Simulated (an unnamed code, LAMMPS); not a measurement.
# Site preference of a vacancy of Se in amorphous Hg33S25Se8 (66 atoms)

Aim: make a vacancy of Se at several sites of amorphous Hg33S25Se8 (66 atoms), relax each, and compare their energies.

Method: Kohn-Sham DFT, RPBE, PAW (set soft_1), plane waves, in the unnamed code.

## (1) Set-up

The cell holds 66 atoms: 33 Hg, 25 S and 8 Se. Its edges and angles: a = 12.034 Å, b = 12.034 Å, c = 12.034 Å, α = 90.0°, β = 90.0°, γ = 90.0°. 66 atoms (33 Hg, 25 S, 8 Se) placed at random at 7.67 g/cm³, melted at 2500 K for 10 ps at fixed volume with the Stillinger-Weber II-VI potential (Zhou et al., Phys. Rev. B 88, 085309 (2013)). Quenched from 2500 K to 500 K at 1000 K/ps and fixed volume, held 5 ps, then minimised at fixed cell.

What the set-up can't give: The quench rate of 1000 K/ps is orders of magnitude faster than experiment, which tends to freeze in extra defects. The network of bonds at the start is that of the classical potential that made the cell, and needn't be the one that DFT or experiment would give. Sampling is at Γ alone, for a cell whose shortest periodic width is 12 Å. No spin–orbit coupling is included, so levels derived from the heavy atoms are approximate.

## (2) Single point at the start

A single point comes first, to see the forces before anything moves.

input.yaml

```yaml
crystal:
  lattice:
    - [12.034, 0.0, 0.0]
    - [0.0, 12.034, 0.0]
    - [0.0, 0.0, 12.034]
  atoms:
    - { symbol: Hg, position: [0.60601, 0.8852, 0.88103] }
    - { symbol: Hg, position: [0.12646, 0.92294, 0.21418] }
    - { symbol: Hg, position: [0.30774, 0.2019, 0.31488] }
    - { symbol: Hg, position: [0.08021, 0.70611, 0.39308] }
    - { symbol: Hg, position: [0.54078, 0.14722, 0.47532] }
    - { symbol: Hg, position: [0.68947, 0.66844, 0.57195] }
    - { symbol: Hg, position: [0.94261, 0.29754, 0.51768] }
    - { symbol: Hg, position: [0.49075, 0.39807, 0.61582] }
    - { symbol: Hg, position: [0.19908, 0.42705, 0.65208] }
    - { symbol: Hg, position: [0.28044, 0.4966, 0.39156] }
    - { symbol: Hg, position: [0.78314, 0.03793, 0.61904] }
    - { symbol: Hg, position: [0.64044, 0.14446, 0.15473] }
    - { symbol: Hg, position: [0.38357, 0.99006, 0.98646] }
    - { symbol: Hg, position: [0.69502, 0.38721, 0.97136] }
    - { symbol: Hg, position: [0.80611, 0.85419, 0.40207] }
    - { symbol: Hg, position: [0.15204, 0.22012, 0.92071] }
    - { symbol: Hg, position: [0.76599, 0.41816, 0.66626] }
    - { symbol: Hg, position: [0.45513, 0.60079, 0.83748] }
    - { symbol: Hg, position: [0.57426, 0.461, 0.29135] }
    - { symbol: Hg, position: [0.20466, 0.8322, 0.68999] }
    - { symbol: Hg, position: [0.89426, 0.4037, 0.27369] }
    - { symbol: Hg, position: [0.00324, 0.1613, 0.21874] }
    - { symbol: Hg, position: [0.402, 0.34658, 0.02174] }
    - { symbol: Hg, position: [0.83702, 0.95042, 0.10308] }
    - { symbol: Hg, position: [0.22609, 0.09551, 0.65141] }
    - { symbol: Hg, position: [0.44527, 0.86386, 0.55937] }
    - { symbol: Hg, position: [0.04202, 0.95121, 0.50218] }
    - { symbol: Hg, position: [0.86398, 0.14023, 0.87642] }
    - { symbol: Hg, position: [0.94492, 0.60592, 0.60729] }
    - { symbol: Hg, position: [0.78002, 0.64765, 0.16331] }
    - { symbol: Hg, position: [0.51898, 0.84724, 0.28929] }
    - { symbol: Hg, position: [0.92156, 0.72742, 0.85608] }
    - { symbol: Hg, position: [0.54768, 0.20224, 0.84155] }
    - { symbol: S, position: [0.13101, 0.6202, 0.71974] }
    - { symbol: S, position: [0.44218, 0.34699, 0.41168] }
    - { symbol: S, position: [0.49361, 0.61012, 0.62827] }
    - { symbol: S, position: [0.24461, 0.6315, 0.21364] }
    - { symbol: S, position: [0.30361, 0.85157, 0.33011] }
    - { symbol: S, position: [0.1916, 0.39569, 0.03898] }
    - { symbol: S, position: [0.00412, 0.56648, 0.18198] }
    - { symbol: S, position: [0.3454, 0.05258, 0.47877] }
    - { symbol: S, position: [0.99954, 0.54055, 0.93505] }
    - { symbol: S, position: [0.33251, 0.1368, 0.83317] }
    - { symbol: S, position: [0.28824, 0.68164, 0.51452] }
    - { symbol: S, position: [0.868, 0.3583, 0.84385] }
    - { symbol: S, position: [0.26442, 0.62161, 0.93896] }
    - { symbol: S, position: [0.61785, 0.58353, 0.97229] }
    - { symbol: S, position: [0.06089, 0.47989, 0.45404] }
    - { symbol: S, position: [0.67689, 0.07372, 0.95353] }
    - { symbol: S, position: [0.93786, 0.8105, 0.23946] }
    - { symbol: S, position: [0.98836, 0.0457, 0.69948] }
    - { symbol: S, position: [0.76638, 0.78544, 0.98408] }
    - { symbol: S, position: [0.36486, 0.39092, 0.7949] }
    - { symbol: S, position: [0.71059, 0.34442, 0.17892] }
    - { symbol: S, position: [0.23521, 0.84716, 0.04238] }
    - { symbol: S, position: [0.06994, 0.87668, 0.86068] }
    - { symbol: S, position: [0.44946, 0.51875, 0.1342] }
    - { symbol: S, position: [0.13657, 0.3221, 0.26294] }
    - { symbol: Se, position: [0.42282, 0.15591, 0.13103] }
    - { symbol: Se, position: [0.65746, 0.02253, 0.33703] }
    - { symbol: Se, position: [0.64452, 0.86944, 0.66344] }
    - { symbol: Se, position: [0.65606, 0.2206, 0.65299] }
    - { symbol: Se, position: [0.02564, 0.0533, 0.00989] }
    - { symbol: Se, position: [0.90221, 0.10369, 0.40846] }
    - { symbol: Se, position: [0.64693, 0.67242, 0.34694] }
    - { symbol: Se, position: [0.05317, 0.2709, 0.71717] }
kpoints:
  mp_grid: { grid: [1, 1, 1] }
hamiltonian:
  xc: rpbe
  pseudopotentials: { kind: paw, paw: { folder: soft_1 } }
scf:
  occupations: { method: gaussian, width: 0.025 }
output:
  forces: true
```

Launch:

```bash
> dft run input.yaml --threads 8 --pin off --max-ram 15872MiB --backend cpu --events-out ev --progress --plain --runs-dir out
```

Numbers of over 12 decimals in the logs are rounded to 6 here.

The program printed:

```text
[...]
Pseudopotentials: kind: paw
Pseudopotential: Hg, paw, valence charge 20, recommended cutoff 420 eV (normal), soft_1/Hg.paw
Pseudopotential: S, paw, valence charge 6, recommended cutoff 420 eV (normal), soft_1/S.paw
Pseudopotential: Se, paw, valence charge 16, recommended cutoff 420 eV (normal), soft_1/Se.paw
[... 5 lines on functional and potentials left out ...]
Crystal: 66 atoms, lattice volume = 1742.730 Å³
Basis set: ecut = 420 eV, 34049 PW (Γ), exchange–correlation on 162×162×162 points (8 copies of the dense FFT grid, shifted against one another)
Bands: 535, of which v1, the nominal top of the filled ones, is band 469 counted from 1 (468 counted from 0)
Symmetry: 1 space group operations
Space group: P1 (ITA 1), of the structure as read, at distance tolerance 1.2e-4 Å
k-points: 1
[... 10 lines on functional and potentials left out ...]
Initial density: superposition of atomic densities (chi_scale 0.1, normalization cell, long waves kept (reshape's long-wave potential 0.57 eV rms))
Initial wavefunctions: pseudopotential atomic-orbital guess
[...]
SCF iter   1: F=—  HF=-522828.976431 eV  |F-HF|=—  |Δ(HF+E_count)|=         —  Δρ=3.58e-2  dr2=9.85e1  ethr=3.10e-3  ⟨swp⟩=6.0  Hψ=1885  notcnv=0  defer=2
preconditioner: auto → LDOS  [insulator: Δε(μ)=0.033 eV  Ē_g=8.946 eV  σ=0.025 eV  W_gap=0.65  n_scr=460 (ndim 8)  ℏωp=21.7 eV  f_vac=0.102  D(μ)=58.98/eV (n_scr^D=460)  ε∞_Penn≈6.9  β→1.0]
[...]
SCF iter  18: F=—  HF=-522819.063170 eV  |F-HF|=—  |Δ(HF+E_count)|=   2.90e-8  Δρ=2.28e-6  dr2=2.78e-7  ethr=6.38e-11  ⟨swp⟩=2.0  Hψ=523  notcnv=0  defer=54
SCF iter  19: F=-522819.063170 eV  HF=-522819.063170 eV  |F-HF|=8.06e-8  |Δ(HF+E_count)|=   1.47e-8  Δρ=1.45e-6  dr2=9.78e-8  ethr=1.07e-11  ⟨swp⟩=3.0  Hψ=1511  notcnv=0
SCF 1 converged in 19 iterations: F = -522819.063170 eV  dr2 = 9.78e-8
[...]
SCF converged after 19 iterations
Free energy (F): -522819.063170 eV
Harris-Foulkes:  -522819.063170 eV  (|F-HF|=8.06e-8)
Internal energy: -522819.033031 eV  (E = F + TS)
E sigma→0 (E₀):  -522819.048100 eV
Entropy (-TS):   -0.030140 eV (-0.457 meV/atom)
Fermi energy:    8.544702 eV
--- Per-component energies (eV) ---
[...]
Σ components = -522819.063170   (vs F -522819.063170, Δ=0.00e0)
--- Forces (eV/Å), atoms counted from 1 ---
  atom   1  Hg    -0.68810635    -0.37709099     0.12368659
  atom   2  Hg     0.37521639    -0.30407603    -0.14510153
  atom   3  Hg    -0.82154800    -0.26229535    -0.15761128
  atom   4  Hg     0.36899876     0.24584715     0.18047558
[...]
atom  66  Se     0.59313264    -0.23450540    -0.70318166
  max |Σ_I F_I| component: 4.08e-5 eV/Å
```

Run time: 40 s. Hardware: 8 threads of Intel Xeon Platinum 8175M at 2.50GHz (Skylake/Cascade Lake), shared host; peak memory 2.7 GiB; 4.2 min of CPU time.

In the SCF lines HF is the Harris–Foulkes energy and dr2 the Hartree energy of the density residual, in eV; the loop may stop once dr2 is under the threshold and the program's other checks hold. Hψ counts applications of the Hamiltonian.

The r.m.s. force at the start is 0.41 eV/Å.

## (3) Relaxation

The atoms are relaxed in the fixed cell, aiming at the force tolerance of the input.

input.yaml

```yaml
crystal:
  lattice:
    - [12.034, 0.0, 0.0]
    - [0.0, 12.034, 0.0]
    - [0.0, 0.0, 12.034]
  atoms:
    [... the 66 atom lines of step 2 ...]
kpoints:
  mp_grid: { grid: [1, 1, 1] }
hamiltonian:
  xc: rpbe
  pseudopotentials: { kind: paw, paw: { folder: soft_1 } }
scf:
  occupations: { method: gaussian, width: 0.025 }
output:
  forces: true
relax:
  f_tol: 0.05
  max_steps: 120
```

The program printed:

```text
[...]
Crystal: 66 atoms, lattice volume = 1742.730 Å³
Basis set: ecut = 420 eV, 34049 PW (Γ), exchange–correlation on 162×162×162 points (8 copies of the dense FFT grid, shifted against one another)
Bands: 563, of which v1, the nominal top of the filled ones, is band 469 counted from 1 (468 counted from 0)
Symmetry: 1 space group operations
[...]
k-points: 1
[...]
SCF iter   1: F=—  HF=-522828.989588 eV  |F-HF|=—  |Δ(HF+E_count)|=         —  Δρ=3.58e-2  dr2=9.85e1  ethr=3.10e-3  ⟨swp⟩=6.0  Hψ=2005  notcnv=0  defer=28
[...]
SCF iter  13: F=-522819.063152 eV  HF=-522819.063173 eV  |F-HF|=2.12e-5  |Δ(HF+E_count)|=   3.33e-6  Δρ=2.16e-5  dr2=2.48e-5  ethr=6.66e-9  ⟨swp⟩=3.0  Hψ=1324  notcnv=0
SCF 1 converged in 13 iterations: F = -522819.063152 eV  dr2 = 2.48e-5
[...]
relax step   1: F+E_penalty+E_count = -522819.06315163 eV  Δ(F+E_penalty+E_count) = +0.000e0 eV  max|allowed force component| = 1.018e0 eV/Å  Δτ_max = 0.0000 Å  (13 SCF iters, dr2 threshold 6.25e-5 eV, accepted)
[...]
relax step   2: F+E_penalty+E_count = -522822.78238952 eV  Δ(F+E_penalty+E_count) = -3.719e0 eV  max|allowed force component| = 1.503e0 eV/Å  Δτ_max = 0.1945 Å  (10 SCF iters, dr2 threshold 6.48e-5 eV, accepted)
[...]
relax step   3: F+E_penalty+E_count = -522824.94018086 eV  Δ(F+E_penalty+E_count) = -2.158e0 eV  max|allowed force component| = 1.981e0 eV/Å  Δτ_max = 0.1951 Å  (8 SCF iters, dr2 threshold 1.00e-4 eV, accepted)
relax step   4: F+E_penalty+E_count = -522826.93516860 eV  Δ(F+E_penalty+E_count) = -1.995e0 eV  max|allowed force component| = 1.527e0 eV/Å  Δτ_max = 0.1958 Å  (8 SCF iters, dr2 threshold 1.00e-4 eV, accepted)
relax step   5: F+E_penalty+E_count = -522828.69667743 eV  Δ(F+E_penalty+E_count) = -1.762e0 eV  max|allowed force component| = 2.546e0 eV/Å  Δτ_max = 0.1954 Å  (8 SCF iters, dr2 threshold 1.00e-4 eV, accepted)
relax step   6: F+E_penalty+E_count = -522830.64015878 eV  Δ(F+E_penalty+E_count) = -1.943e0 eV  max|allowed force component| = 1.418e0 eV/Å  Δτ_max = 0.1918 Å  (7 SCF iters, dr2 threshold 1.00e-4 eV, accepted)
relax step   7: F+E_penalty+E_count = -522832.34331171 eV  Δ(F+E_penalty+E_count) = -1.703e0 eV  max|allowed force component| = 1.056e0 eV/Å  Δτ_max = 0.2000 Å  (7 SCF iters, dr2 threshold 1.00e-4 eV, accepted)
relax step   8: F+E_penalty+E_count = -522833.21779973 eV  Δ(F+E_penalty+E_count) = -8.745e-1 eV  max|allowed force component| = 1.206e0 eV/Å  Δτ_max = 0.1943 Å  (7 SCF iters, dr2 threshold 1.00e-4 eV, accepted)
relax step   9: F+E_penalty+E_count = -522834.04559542 eV  Δ(F+E_penalty+E_count) = -8.278e-1 eV  max|allowed force component| = 6.723e-1 eV/Å  Δτ_max = 0.1948 Å  (7 SCF iters, dr2 threshold 1.00e-4 eV, accepted)
relax step  10: F+E_penalty+E_count = -522834.57833316 eV  Δ(F+E_penalty+E_count) = -5.327e-1 eV  max|allowed force component| = 4.298e-1 eV/Å  Δτ_max = 0.1952 Å  (6 SCF iters, dr2 threshold 1.00e-4 eV, accepted)
relax step  11: F+E_penalty+E_count = -522835.03527363 eV  Δ(F+E_penalty+E_count) = -4.569e-1 eV  max|allowed force component| = 3.278e-1 eV/Å  Δτ_max = 0.2000 Å  (7 SCF iters, dr2 threshold 5.74e-5 eV, accepted)
relax step  12: F+E_penalty+E_count = -522835.41036128 eV  Δ(F+E_penalty+E_count) = -3.751e-1 eV  max|allowed force component| = 2.099e-1 eV/Å  Δτ_max = 0.1962 Å  (7 SCF iters, dr2 threshold 4.39e-5 eV, accepted)
relax step  13: F+E_penalty+E_count = -522835.71638210 eV  Δ(F+E_penalty+E_count) = -3.060e-1 eV  max|allowed force component| = 1.607e-1 eV/Å  Δτ_max = 0.1950 Å  (8 SCF iters, dr2 threshold 1.81e-5 eV, accepted)
relax step  14: F+E_penalty+E_count = -522835.90313157 eV  Δ(F+E_penalty+E_count) = -1.867e-1 eV  max|allowed force component| = 2.398e-1 eV/Å  Δτ_max = 0.1959 Å  (8 SCF iters, dr2 threshold 1.06e-5 eV, accepted)
relax step  15: F+E_penalty+E_count = -522836.08283886 eV  Δ(F+E_penalty+E_count) = -1.797e-1 eV  max|allowed force component| = 1.744e-1 eV/Å  Δτ_max = 0.1942 Å  (7 SCF iters, dr2 threshold 3.37e-5 eV, accepted)
relax step  16: F+E_penalty+E_count = -522836.26955119 eV  Δ(F+E_penalty+E_count) = -1.867e-1 eV  max|allowed force component| = 1.993e-1 eV/Å  Δτ_max = 0.1948 Å  (7 SCF iters, dr2 threshold 1.61e-5 eV, accepted)
relax step  17: F+E_penalty+E_count = -522836.45210643 eV  Δ(F+E_penalty+E_count) = -1.826e-1 eV  max|allowed force component| = 2.725e-1 eV/Å  Δτ_max = 0.1922 Å  (6 SCF iters, dr2 threshold 2.10e-5 eV, accepted)
relax step  18: F+E_penalty+E_count = -522836.61703315 eV  Δ(F+E_penalty+E_count) = -1.649e-1 eV  max|allowed force component| = 2.623e-1 eV/Å  Δτ_max = 0.1958 Å  (6 SCF iters, dr2 threshold 7.43e-5 eV, accepted)
relax step  19: F+E_penalty+E_count = -522836.78054157 eV  Δ(F+E_penalty+E_count) = -1.635e-1 eV  max|allowed force component| = 1.573e-1 eV/Å  Δτ_max = 0.2000 Å  (6 SCF iters, dr2 threshold 6.37e-5 eV, accepted)
[...]
relax step  26: F+E_penalty+E_count = -522837.16760947 eV  Δ(F+E_penalty+E_count) = -2.563e-2 eV  max|allowed force component| = 1.934e-1 eV/Å  Δτ_max = 0.1055 Å  (9 SCF iters, accepted)
[...]
relax step  39: F+E_penalty+E_count = -522837.44001565 eV  Δ(F+E_penalty+E_count) = -1.044e-2 eV  max|allowed force component| = 5.092e-2 eV/Å  Δτ_max = 0.0672 Å  (9 SCF iters, accepted)
relax step  40: F+E_penalty+E_count = -522837.45122908 eV  Δ(F+E_penalty+E_count) = -1.121e-2 eV  max|allowed force component| = 9.417e-2 eV/Å  Δτ_max = 0.0946 Å  (9 SCF iters, accepted)
[...]
relax step  43: F+E_penalty+E_count = -522837.47997228 eV  Δ(F+E_penalty+E_count) = -8.141e-3 eV  max|allowed force component| = 8.436e-2 eV/Å  Δτ_max = 0.0665 Å  (9 SCF iters, accepted)
[...]
relax step  45: F+E_penalty+E_count = -522837.50200491 eV  Δ(F+E_penalty+E_count) = -1.179e-2 eV  max|allowed force component| = 8.356e-2 eV/Å  Δτ_max = 0.1016 Å  (7 SCF iters, dr2 threshold 8.56e-6 eV, accepted)
relax step  46: F+E_penalty+E_count = -522837.51404482 eV  Δ(F+E_penalty+E_count) = -1.204e-2 eV  max|allowed force component| = 1.145e-1 eV/Å  Δτ_max = 0.1132 Å  (8 SCF iters, dr2 threshold 5.69e-6 eV, accepted)
relax step  47: F+E_penalty+E_count = -522837.53003846 eV  Δ(F+E_penalty+E_count) = -1.599e-2 eV  max|allowed force component| = 1.026e-1 eV/Å  Δτ_max = 0.1048 Å  (7 SCF iters, dr2 threshold 1.07e-5 eV, accepted)
relax step  48: F+E_penalty+E_count = -522837.54742638 eV  Δ(F+E_penalty+E_count) = -1.739e-2 eV  max|allowed force component| = 8.954e-2 eV/Å  Δτ_max = 0.1503 Å  (8 SCF iters, dr2 threshold 8.46e-6 eV, accepted)
relax step  49: F+E_penalty+E_count = -522837.58239945 eV  Δ(F+E_penalty+E_count) = -3.497e-2 eV  max|allowed force component| = 1.418e-1 eV/Å  Δτ_max = 0.1950 Å  (8 SCF iters, dr2 threshold 6.10e-6 eV, accepted)
relax step  50: F+E_penalty+E_count = -522837.62734577 eV  Δ(F+E_penalty+E_count) = -4.495e-2 eV  max|allowed force component| = 1.169e-1 eV/Å  Δτ_max = 0.1948 Å  (7 SCF iters, dr2 threshold 1.53e-5 eV, accepted)
relax step  51: F+E_penalty+E_count = -522837.66524346 eV  Δ(F+E_penalty+E_count) = -3.790e-2 eV  max|allowed force component| = 1.344e-1 eV/Å  Δτ_max = 0.1951 Å  (7 SCF iters, dr2 threshold 9.29e-6 eV, accepted)
relax step  52: F+E_penalty+E_count = -522837.66350503 eV  Δ(F+E_penalty+E_count) = +1.738e-3 eV  max|allowed force component| = 1.615e-1 eV/Å  Δτ_max = 0.1832 Å  (8 SCF iters, dr2 threshold 1.23e-5 eV, rejected (line search))
relax step  53: F+E_penalty+E_count = -522837.69252531 eV  Δ(F+E_penalty+E_count) = -2.728e-2 eV  max|allowed force component| = 6.065e-2 eV/Å  Δτ_max = 0.0916 Å  (10 SCF iters, accepted)
relax step  54: F+E_penalty+E_count = -522837.70590216 eV  Δ(F+E_penalty+E_count) = -1.338e-2 eV  max|allowed force component| = 6.483e-2 eV/Å  Δτ_max = 0.0979 Å  (9 SCF iters, accepted)
relax step  55: F+E_penalty+E_count = -522837.71295624 eV  Δ(F+E_penalty+E_count) = -7.054e-3 eV  max|allowed force component| = 6.674e-2 eV/Å  Δτ_max = 0.0489 Å  (9 SCF iters, accepted)
relax step  56: F+E_penalty+E_count = -522837.68617690 eV  Δ(F+E_penalty+E_count) = +2.678e-2 eV  max|allowed force component| = 1.331e-1 eV/Å  Δτ_max = 0.2000 Å  (8 SCF iters, dr2 threshold 4.45e-6 eV, rejected (line search))
relax step  57: F+E_penalty+E_count = -522837.72607267 eV  Δ(F+E_penalty+E_count) = -1.312e-2 eV  max|allowed force component| = 3.022e-2 eV/Å  Δτ_max = 0.0975 Å  (10 SCF iters, accepted)
relax step  58: F+E_penalty+E_count = -522837.73087607 eV  Δ(F+E_penalty+E_count) = -4.803e-3 eV  max|allowed force component| = 4.040e-2 eV/Å  Δτ_max = 0.0849 Å  (9 SCF iters, accepted)
relax step  59: F+E_penalty+E_count = -522837.73599274 eV  Δ(F+E_penalty+E_count) = -5.117e-3 eV  max|allowed force component| = 4.550e-2 eV/Å  Δτ_max = 0.0671 Å  (9 SCF iters, accepted)
relax step  60: F+E_penalty+E_count = -522837.74576552 eV  Δ(F+E_penalty+E_count) = -9.773e-3 eV  max|allowed force component| = 7.960e-2 eV/Å  Δτ_max = 0.1387 Å  (10 SCF iters, accepted)
relax step  61: F+E_penalty+E_count = -522837.75380696 eV  Δ(F+E_penalty+E_count) = -8.041e-3 eV  max|allowed force component| = 4.882e-2 eV/Å  Δτ_max = 0.0530 Å  (7 SCF iters, dr2 threshold 6.34e-6 eV, accepted)
[...]
relax step  62: F+E_penalty+E_count = -522837.75380855 eV  Δ(F+E_penalty+E_count) = -1.586e-6 eV  max|allowed force component| = 4.883e-2 eV/Å  Δτ_max = 0.0000 Å  (4 SCF iters, accepted)
SCF converged after 4 iterations
Free energy (F): -522837.753809 eV
[...]
Internal energy: -522837.753809 eV  (E = F + TS)
E sigma→0 (E₀):  -522837.753809 eV
Fermi energy:    8.662663 eV
[...]
--- Forces (eV/Å), atoms counted from 1 ---
  atom   1  Hg    -0.00851277    -0.00248191     0.00609458
  atom   2  Hg     0.01420039     0.00995401    -0.01241533
  atom   3  Hg     0.03757508    -0.02595936    -0.01715783
  atom   4  Hg     0.00892763     0.00420143    -0.01065975
  atom   5  Hg     0.01670492     0.00175178     0.00144944
  atom   6  Hg     0.01557703     0.02672791    -0.00900085
  atom   7  Hg     0.01260140     0.02966487     0.02270079
  atom   8  Hg    -0.00868511     0.00984571    -0.02116038
  atom   9  Hg     0.00541888    -0.01384670     0.00035230
  atom  10  Hg     0.01240601    -0.00239694    -0.00409593
  atom  11  Hg     0.00120193     0.03077567    -0.00055168
  atom  12  Hg     0.00226326    -0.01265081    -0.01565527
  atom  13  Hg     0.00737617     0.00581181     0.01023336
  atom  14  Hg    -0.00659034     0.00498315     0.01236500
[...]
atom  65  Se    -0.02329900     0.04027243     0.00890431
  atom  66  Se    -0.02251718    -0.01552422    -0.02308365
  max |Σ_I F_I| component: 3.64e-5 eV/Å
--- Relaxed structure (62 steps of the walk, 60 accepted, 0 SCFs on fresh bases) ---
  F+E_penalty+E_count = -522837.75380855 eV   max|allowed force component| = 4.883e-2 eV/Å
  atoms:
    - { symbol: Hg, position: [0.528018, 0.883566, 0.879013] }
    - { symbol: Hg, position: [0.104331, 0.857453, 0.094199] }
    - { symbol: Hg, position: [0.294291, 0.184198, 0.291154] }
    - { symbol: Hg, position: [0.037963, 0.702691, 0.353653] }
[...]
- { symbol: Se, position: [0.123216, 0.280698, 0.698633] }
```

The job ended after 15 min (8 threads; peak memory 2.8 GiB).

The relaxation converged after 62 steps, 18.7 eV below its start, with a largest force component of 0.049 eV/Å.

(Part 1 of 3 ends here.)

[Logs are printed without paths, hosts, clocks, repeated set-up lines and the standing remarks that a program may print on its own settings, such as how far it seeks lower states.]

[Hosts, paths, dates, database ids (printed as entryN), source tags and the programs' standing remarks are cut or masked in the printed files.]
